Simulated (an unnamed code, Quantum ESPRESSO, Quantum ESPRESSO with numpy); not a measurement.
# Quantum ESPRESSO and the unnamed code on the carriers of TlBr, part 2 of 4

Aim: do two plane-wave programs agree on the gap, masses and deformation potentials of TlBr?

Quantum ESPRESSO 7.5 and the unnamed code; DFT LDA, scalar-relativistic, plane waves, PseudoDojo norm-conserving pseudopotentials.

So far, gap on the ground-state mesh (eV): step 2 (ground state, Quantum ESPRESSO) 1.49.

**3. Bands over the whole zone, Quantum ESPRESSO**

A mesh of 18×18×18 points at fixed density shows where the extrema lie and feeds the interpolation.

The input, nscf.in:

```
&control
  verbosity = 'high'
   calculation = 'nscf'
   prefix = 'x'
   outdir = './tmp'
   pseudo_dir = './pseudo'
/
&system
  nbnd = 18
   ibrav = 0
   nat = 2
   ntyp = 2
   ecutwfc = 62.0
   occupations = 'fixed'
/
&electrons
  diago_full_acc = .true.
  diago_thr_init = 1.0d-9
   conv_thr = 1.0d-12
   mixing_beta = 0.7
   electron_maxstep = 100
/
ATOMIC_SPECIES
 Tl    204.3800  Tl.upf
 Br     79.9040  Br.upf
CELL_PARAMETERS angstrom
     0.000000000    3.208717832    3.208717832
     3.208717832    0.000000000    3.208717832
     3.208717832    3.208717832    0.000000000
ATOMIC_POSITIONS crystal
 Tl     0.000000000   0.000000000   0.000000000
 Br     0.500000000   0.500000000   0.500000000
K_POINTS automatic
 18 18 18 0 0 0
```

Started as:

```sh
$ OMP_NUM_THREADS=1 mpirun -n 4 pw.x -nk 4 -in nscf.in > nscf.out
```

Log:

```text
[banner, memory and clock lines left out]
Program PWSCF v.7.5

     Atomic positions and unit cell read from directory:
     ./tmp/x.save/

     Message from routine setup:
     using ibrav=0 with symmetry is DISCOURAGED, use correct ibrav instead

     G-vector sticks info

     bravais-lattice index     =            0
     lattice parameter (alat)  =       8.5752  a.u.
     unit-cell volume          =     445.8833 (a.u.)^3
     number of atoms/cell      =            2
     number of atomic types    =            2
     number of electrons       =        20.00
     number of Kohn-Sham states=           18
     kinetic-energy cutoff     =      62.0000  Ry
     charge density cutoff     =     248.0000  Ry
     Exchange-correlation= SLA  PW   NOGX NOGC
                           (   1   4   0   0   0   0   0)

     celldm(1)=   8.575222  celldm(2)=   0.000000  celldm(3)=   0.000000
     celldm(4)=   0.000000  celldm(5)=   0.000000  celldm(6)=   0.000000

     crystal axes: (cart. coord. in units of alat)
               a(1) = (   0.000000   0.707107   0.707107 )
               a(2) = (   0.707107   0.000000   0.707107 )
               a(3) = (   0.707107   0.707107   0.000000 )

     reciprocal axes: (cart. coord. in units 2 pi/alat)
               b(1) = ( -0.707107  0.707107  0.707107 )
               b(2) = (  0.707107 -0.707107  0.707107 )
               b(3) = (  0.707107  0.707107 -0.707107 )

     PseudoPot. # 1 for Tl read from file:
     ./pseudo/Tl.upf
     Pseudo is Norm-conserving + core correction, Zval = 13.0
     Using radial grid of 1936 points,  6 beta functions with:
                l(1) =   0
                l(2) =   0
                l(3) =   1
                l(4) =   1
                l(5) =   2
                l(6) =   2

     PseudoPot. # 2 for Br read from file:
     ./pseudo/Br.upf
     Pseudo is Norm-conserving + core correction, Zval =  7.0
     Using radial grid of 1084 points,  6 beta functions with:
                l(1) =   0
                l(2) =   0
                l(3) =   1
                l(4) =   1
                l(5) =   2
                l(6) =   2

     atomic species   valence    mass     pseudopotential
     Tl               13.00   204.38000     Tl( 1.00)
     Br                7.00    79.90400     Br( 1.00)

     48 Sym. Ops., with inversion, found

   Cartesian axes

     site n.     atom                  positions (alat units)
         1        Tl     tau(   1) = (   0.0000000   0.0000000   0.0000000  )
         2        Br     tau(   2) = (   0.7071068   0.7071068   0.7071068  )

   Crystallographic axes

     site n.     atom                  positions (cryst. coord.)
         1        Tl     tau(   1) = (  0.0000000  0.0000000  0.0000000  )
         2        Br     tau(   2) = (  0.5000000  0.5000000  0.5000000  )

     number of k points=   195
                       cart. coord. in units 2pi/alat
        k(    1) = (   0.0000000   0.0000000   0.0000000), wk =   0.0003429
        k(    2) = (   0.0392837   0.0392837  -0.0392837), wk =   0.0027435
        k(    3) = (   0.0785674   0.0785674  -0.0785674), wk =   0.0027435
        k(    4) = (   0.1178511   0.1178511  -0.1178511), wk =   0.0027435
        k(    5) = (   0.1571348   0.1571348  -0.1571348), wk =   0.0027435
        k(    6) = (   0.1964186   0.1964186  -0.1964186), wk =   0.0027435
        [...]

                       cryst. coord.
        k(    1) = (   0.0000000   0.0000000   0.0000000), wk =   0.0003429
        k(    2) = (  -0.0000000  -0.0000000   0.0555556), wk =   0.0027435
        k(    3) = (  -0.0000000  -0.0000000   0.1111111), wk =   0.0027435
        k(    4) = (   0.0000000   0.0000000   0.1666667), wk =   0.0027435
        k(    5) = (  -0.0000000  -0.0000000   0.2222222), wk =   0.0027435
        k(    6) = (  -0.0000000  -0.0000000   0.2777778), wk =   0.0027435
        [...]

     Dense  grid:    29603 G-vectors     FFT dimensions: (  45,  45,  45)

     The potential is recalculated from file :
     ./tmp/x.save/charge-density

     Starting wfcs are   13 randomized atomic wfcs +    5 random wfcs

     Band Structure Calculation
     Davidson diagonalization with overlap

     Computing kpt #:     1  of    49 on this pool

     Computing kpt #:     2  of    49 on this pool

     Computing kpt #:     3  of    49 on this pool

     Computing kpt #:     4  of    49 on this pool

     Computing kpt #:     5  of    49 on this pool

     Computing kpt #:     6  of    49 on this pool

     Computing kpt #:     7  of    49 on this pool

     Computing kpt #:     8  of    49 on this pool

     Computing kpt #:     9  of    49 on this pool

     Computing kpt #:    10  of    49 on this pool

     Computing kpt #:    11  of    49 on this pool

     Computing kpt #:    12  of    49 on this pool

     Computing kpt #:    13  of    49 on this pool

     Computing kpt #:    14  of    49 on this pool

     Computing kpt #:    15  of    49 on this pool

     Computing kpt #:    16  of    49 on this pool

[...]
Computing kpt #:    42  of    49 on this pool

     Computing kpt #:    43  of    49 on this pool

     Computing kpt #:    44  of    49 on this pool

     Computing kpt #:    45  of    49 on this pool

     Computing kpt #:    46  of    49 on this pool

     Computing kpt #:    47  of    49 on this pool

     Computing kpt #:    48  of    49 on this pool

     Computing kpt #:    49  of    49 on this pool

     ethr =  1.00E-09,  avg # of iterations = 31.1

     End of band structure calculation

          k = 0.0000 0.0000 0.0000 (  3695 PWs)   bands (ev):

    -9.5111  -5.1280  -5.1280  -5.1276  -5.1276  -5.1276   0.4544   2.8817
     2.8817   2.8817  11.2811  11.2811  11.2811  12.8037  12.8037  12.8037
    13.9872  14.3429

          k = 0.0393 0.0393-0.0393 (  3701 PWs)   bands (ev):

    -9.5043  -5.1297  -5.1297  -5.1276  -5.1262  -5.1262   0.3894   2.8881
     2.8881   2.9591  10.9319  11.1346  11.1346  12.7760  12.8812  12.8812
    14.2723  14.6249

          k = 0.0786 0.0786-0.0786 (  3692 PWs)   bands (ev):

    -9.4846  -5.1347  -5.1347  -5.1279  -5.1220  -5.1220   0.2198   2.9068
     2.9068   3.1660  10.2310  10.7842  10.7842  12.6636  13.0732  13.0732
    14.8869  15.3872

          k = 0.1179 0.1179-0.1179 (  3680 PWs)   bands (ev):

    -9.4541  -5.1424  -5.1424  -5.1284  -5.1156  -5.1156  -0.0047   2.9363
     2.9363   3.4526   9.4779  10.3589  10.3589  12.5774  13.3424  13.3424
    15.5944  16.3934

     [... levels at further points cut ...]
          k =-0.7071 0.3143-0.0000 (  3680 PWs)   bands (ev):

    -9.2784  -5.1427  -5.1211  -5.1045  -5.0614  -4.9981   0.0653   1.5753
     1.7558   3.9210   8.6607   9.8990   9.9651  13.4194  14.3337  16.8184
    17.8487  18.2296

     highest occupied, lowest unoccupied level (ev):     5.0878    6.5798

     XML data file, pseudopotentials, collected wavefunctions
```

This step gave:

| Property | Result |
| --- | --- |
| gap on the band mesh | 1.492 eV |

**4. Effective masses, Quantum ESPRESSO**

Central differences along 13 directions give the curvature at each extremum. Two step lengths are used, which the caption names.

bands.in, as its differences from nscf.in of step 3:

```diff
@@ -2,3 +2,3 @@
   verbosity = 'high'
-   calculation = 'nscf'
+   calculation = 'bands'
    prefix = 'x'
@@ -32,3 +32,12 @@
  Br     0.500000000   0.500000000   0.500000000
-K_POINTS automatic
- 18 18 18 0 0 0
+K_POINTS crystal
+ 106
+   0.000000000  0.000000000 -0.500000000 1
+   0.000000000  0.020427332 -0.479572668 1
+   0.020427332  0.000000000 -0.479572668 1
+   0.020427332  0.020427332 -0.500000000 1
+   0.014444305  0.014444305 -0.471111390 1
+  -0.014444305  0.014444305 -0.500000000 1
+   0.014444305  0.028888610 -0.485555695 1
+  -0.014444305  0.000000000 -0.485555695 1
+      [... 98 more points cut here ...]
```

Started as:

```sh
$ OMP_NUM_THREADS=1 mpirun -n 4 pw.x -nk 4 -in bands.in > bands.out
```

Log:

```text
[banner, memory and clock lines left out]
Program PWSCF v.7.5

     Atomic positions and unit cell read from directory:
     ./tmp/x.save/

     Message from routine setup:
     using ibrav=0 with symmetry is DISCOURAGED, use correct ibrav instead

     G-vector sticks info

     bravais-lattice index     =            0
     lattice parameter (alat)  =       8.5752  a.u.
     unit-cell volume          =     445.8833 (a.u.)^3
     number of atoms/cell      =            2
     number of atomic types    =            2
     number of electrons       =        20.00
     number of Kohn-Sham states=           18
     kinetic-energy cutoff     =      62.0000  Ry
     charge density cutoff     =     248.0000  Ry
     Exchange-correlation= SLA  PW   NOGX NOGC
                           (   1   4   0   0   0   0   0)

     celldm(1)=   8.575222  celldm(2)=   0.000000  celldm(3)=   0.000000
     celldm(4)=   0.000000  celldm(5)=   0.000000  celldm(6)=   0.000000

     crystal axes: (cart. coord. in units of alat)
               a(1) = (   0.000000   0.707107   0.707107 )
               a(2) = (   0.707107   0.000000   0.707107 )
               a(3) = (   0.707107   0.707107   0.000000 )

     reciprocal axes: (cart. coord. in units 2 pi/alat)
               b(1) = ( -0.707107  0.707107  0.707107 )
               b(2) = (  0.707107 -0.707107  0.707107 )
               b(3) = (  0.707107  0.707107 -0.707107 )

     PseudoPot. # 1 for Tl read from file:
     ./pseudo/Tl.upf
     Pseudo is Norm-conserving + core correction, Zval = 13.0
     Using radial grid of 1936 points,  6 beta functions with:
                l(1) =   0
                l(2) =   0
                l(3) =   1
                l(4) =   1
                l(5) =   2
                l(6) =   2

     PseudoPot. # 2 for Br read from file:
     ./pseudo/Br.upf
     Pseudo is Norm-conserving + core correction, Zval =  7.0
     Using radial grid of 1084 points,  6 beta functions with:
                l(1) =   0
                l(2) =   0
                l(3) =   1
                l(4) =   1
                l(5) =   2
                l(6) =   2

     atomic species   valence    mass     pseudopotential
     Tl               13.00   204.38000     Tl( 1.00)
     Br                7.00    79.90400     Br( 1.00)

     48 Sym. Ops., with inversion, found

   Cartesian axes

     site n.     atom                  positions (alat units)
         1        Tl     tau(   1) = (   0.0000000   0.0000000   0.0000000  )
         2        Br     tau(   2) = (   0.7071068   0.7071068   0.7071068  )

   Crystallographic axes

     site n.     atom                  positions (cryst. coord.)
         1        Tl     tau(   1) = (  0.0000000  0.0000000  0.0000000  )
         2        Br     tau(   2) = (  0.5000000  0.5000000  0.5000000  )

     number of k points=   106
                       cart. coord. in units 2pi/alat
        k(    1) = (  -0.3535534  -0.3535534   0.3535534), wk =   0.0188679
        k(    2) = (  -0.3246648  -0.3535534   0.3535534), wk =   0.0188679
        k(    3) = (  -0.3535534  -0.3246648   0.3535534), wk =   0.0188679
        k(    4) = (  -0.3535534  -0.3535534   0.3824420), wk =   0.0188679
        k(    5) = (  -0.3331261  -0.3331261   0.3535534), wk =   0.0188679
        k(    6) = (  -0.3331261  -0.3739807   0.3535534), wk =   0.0188679
        [...]

                       cryst. coord.
        k(    1) = (  -0.0000000  -0.0000000  -0.5000000), wk =   0.0188679
        k(    2) = (  -0.0000000   0.0204273  -0.4795727), wk =   0.0188679
        k(    3) = (   0.0204273  -0.0000000  -0.4795727), wk =   0.0188679
        k(    4) = (   0.0204273   0.0204273  -0.5000000), wk =   0.0188679
        k(    5) = (   0.0144443   0.0144443  -0.4711114), wk =   0.0188679
        k(    6) = (  -0.0144443   0.0144443  -0.5000000), wk =   0.0188679
        [...]

     Dense  grid:    29603 G-vectors     FFT dimensions: (  45,  45,  45)

     The potential is recalculated from file :
     ./tmp/x.save/charge-density

     Starting wfcs are   13 randomized atomic wfcs +    5 random wfcs

     Band Structure Calculation
     Davidson diagonalization with overlap

     Computing kpt #:     1  of    27 on this pool

     Computing kpt #:     2  of    27 on this pool

     Computing kpt #:     3  of    27 on this pool

     Computing kpt #:     4  of    27 on this pool

     Computing kpt #:     5  of    27 on this pool

     Computing kpt #:     6  of    27 on this pool

     Computing kpt #:     7  of    27 on this pool

     Computing kpt #:     8  of    27 on this pool

     Computing kpt #:     9  of    27 on this pool

     Computing kpt #:    10  of    27 on this pool

     Computing kpt #:    11  of    27 on this pool

     Computing kpt #:    12  of    27 on this pool

     Computing kpt #:    13  of    27 on this pool

     Computing kpt #:    14  of    27 on this pool

     Computing kpt #:    15  of    27 on this pool

     Computing kpt #:    16  of    27 on this pool

[...]
Computing kpt #:    20  of    27 on this pool

     Computing kpt #:    21  of    27 on this pool

     Computing kpt #:    22  of    27 on this pool

     Computing kpt #:    23  of    27 on this pool

     Computing kpt #:    24  of    27 on this pool

     Computing kpt #:    25  of    27 on this pool

     Computing kpt #:    26  of    27 on this pool

     Computing kpt #:    27  of    27 on this pool

     ethr =  1.00E-09,  avg # of iterations = 35.6

     End of band structure calculation

          k =-0.3536-0.3536 0.3536 (  3708 PWs)   bands (ev):

    -9.2728  -5.1852  -5.1852  -5.1363  -5.0792  -5.0792  -0.9146   3.1232
     3.1232   5.0878   6.5798   8.7905   8.7905  13.7634  15.7847  15.9637
    15.9637  17.3835

          k =-0.3247-0.3536 0.3536 (  3684 PWs)   bands (ev):

    -9.2733  -5.1850  -5.1842  -5.1360  -5.0793  -5.0791  -0.9095   3.1077
     3.1225   5.0677   6.6028   8.7951   8.8115  13.7520  15.7721  15.8973
    15.9777  17.4144

          k =-0.3536-0.3247 0.3536 (  3684 PWs)   bands (ev):

    -9.2733  -5.1850  -5.1842  -5.1360  -5.0793  -5.0791  -0.9095   3.1077
     3.1225   5.0677   6.6028   8.7951   8.8115  13.7520  15.7721  15.8973
    15.9777  17.4144

          k =-0.3536-0.3536 0.3824 (  3684 PWs)   bands (ev):

    -9.2733  -5.1850  -5.1842  -5.1360  -5.0793  -5.0791  -0.9095   3.1077
     3.1225   5.0677   6.6028   8.7951   8.8115  13.7520  15.7721  15.8973
    15.9777  17.4144

     [... levels at further points cut ...]
          k =-0.3202-0.3869 0.3202 (  3681 PWs)   bands (ev):

    -9.2735  -5.1833  -5.1813  -5.1353  -5.0796  -5.0789  -0.8950   3.0673
     3.0986   5.0060   6.6687   8.8387   8.8532  13.7425  15.6137  15.9341
    15.9798  17.3979

     XML data file, pseudopotentials, collected wavefunctions
```

Numbers from this step:

```yaml
gap: 1.492 eV
least_direct_gap_at_the_extrema: 1.492 eV
```

Principal masses from central differences at 0.008 and 0.03 1/Å; none where several bands meet, where no mass tensor could be fitted or where the gap at the point is too small for a parabola; 0.04 and 0.08 1/Å away from Γ, extrapolated to zero step, since the plane-wave count jumps with k. Band extrema:

```
      band  point  k1  k2   k3  valleys in the zone  degeneracy  E - E_VBM (eV)  direct gap there (eV)  m1 (m_e)  m2 (m_e)  m3 (m_e)  DOS mass of one valley (m_e)  conductivity mass (m_e)  non-parabolicity (1/eV)
conduction      L   0   0  0.5                    4           1           1.492                  1.492     0.235     0.273     0.273                          0.26                    0.259                        -
   valence      L   0   0  0.5                    4           1               0                  1.492     0.288     0.288     0.309                         0.295                    0.295                        -
```

Cartesian directions of the cell. Directional masses, by row:

```
      band  point  branch from the edge  offset from the edge (eV)  m along 100 (m_e)  m along 010 (m_e)  m along 001 (m_e)  m along 110 (m_e)  m along 101 (m_e)  m along 011 (m_e)  m along 111 (m_e)
conduction      L                     1                          0              0.259              0.259              0.259              0.246              0.273              0.273              0.268
   valence      L                     1                          0              0.296              0.296              0.296              0.302              0.288              0.288               0.29
```

The refined gap is 1.492 eV, within a few meV of the value on the ground-state mesh. Spin–orbit coupling is left out, and with these heavy atoms it can move the edges and change the masses.

**5. Transport from the interpolated bands, Quantum ESPRESSO**

The bands are interpolated by star functions and summed on a fine mesh. With rigid bands and one relaxation time τ, the Seebeck coefficient is free of τ and the conductivities scale with it.

This step: DFT LDA, scalar-relativistic, plane waves, PseudoDojo norm-conserving pseudopotentials (Quantum ESPRESSO with numpy post-processing).

This step gave:

- hole density-of-states mass at 300 K: 0.784 m_e, all valleys
- electron density-of-states mass at 300 K: 0.678 m_e, all valleys; rough where light
- gap used: 1.492 eV

Mean of the diagonal. Table of Seebeck coefficient by n-type doping:

```
n-type doping (cm^-3)  300 K (μV/K)  600 K (μV/K)  900 K (μV/K)
               1.0e17          -640          -735          -786
               1.0e18          -442          -536          -594
               3.0e18          -349          -442          -500
               1.0e19          -249          -340          -397
               3.0e19          -165          -250          -305
               1.0e20         -91.5          -159          -209
               3.0e20         -48.9         -94.5          -134
               1.0e21         -25.7         -51.6         -77.5
```

Mean of the diagonal. Table of Seebeck coefficient by p-type doping:

```
p-type doping (cm^-3)  300 K (μV/K)  600 K (μV/K)  900 K (μV/K)
               1.0e17           658           756           810
               1.0e18           460           558           622
               3.0e18           367           464           528
               1.0e19           267           361           425
               3.0e19           181           270           333
               1.0e20           104           179           237
               3.0e20          57.5           112           161
               1.0e21            33          69.2           105
```

Settings: bands on 18×18×18 points, 1247 star functions (5 a point), sums on 108×108×108; no shift of the gap.

The thermal density-of-states mass of electrons, 0.68 mₑ, agrees with 0.66 mₑ from the curvature and the valley count.

(Continued in part 3 of 4.)

[Launcher and loader lines and one remark on files are left out of these logs.]

[Logs are printed without paths, hosts, clocks, repeated set-up lines and the standing remarks that a program may print on its own settings, such as how far it seeks lower states.]

[Hosts, paths, dates, database ids (printed as entryN), source tags and the programs' standing remarks are cut or masked in the printed files.]
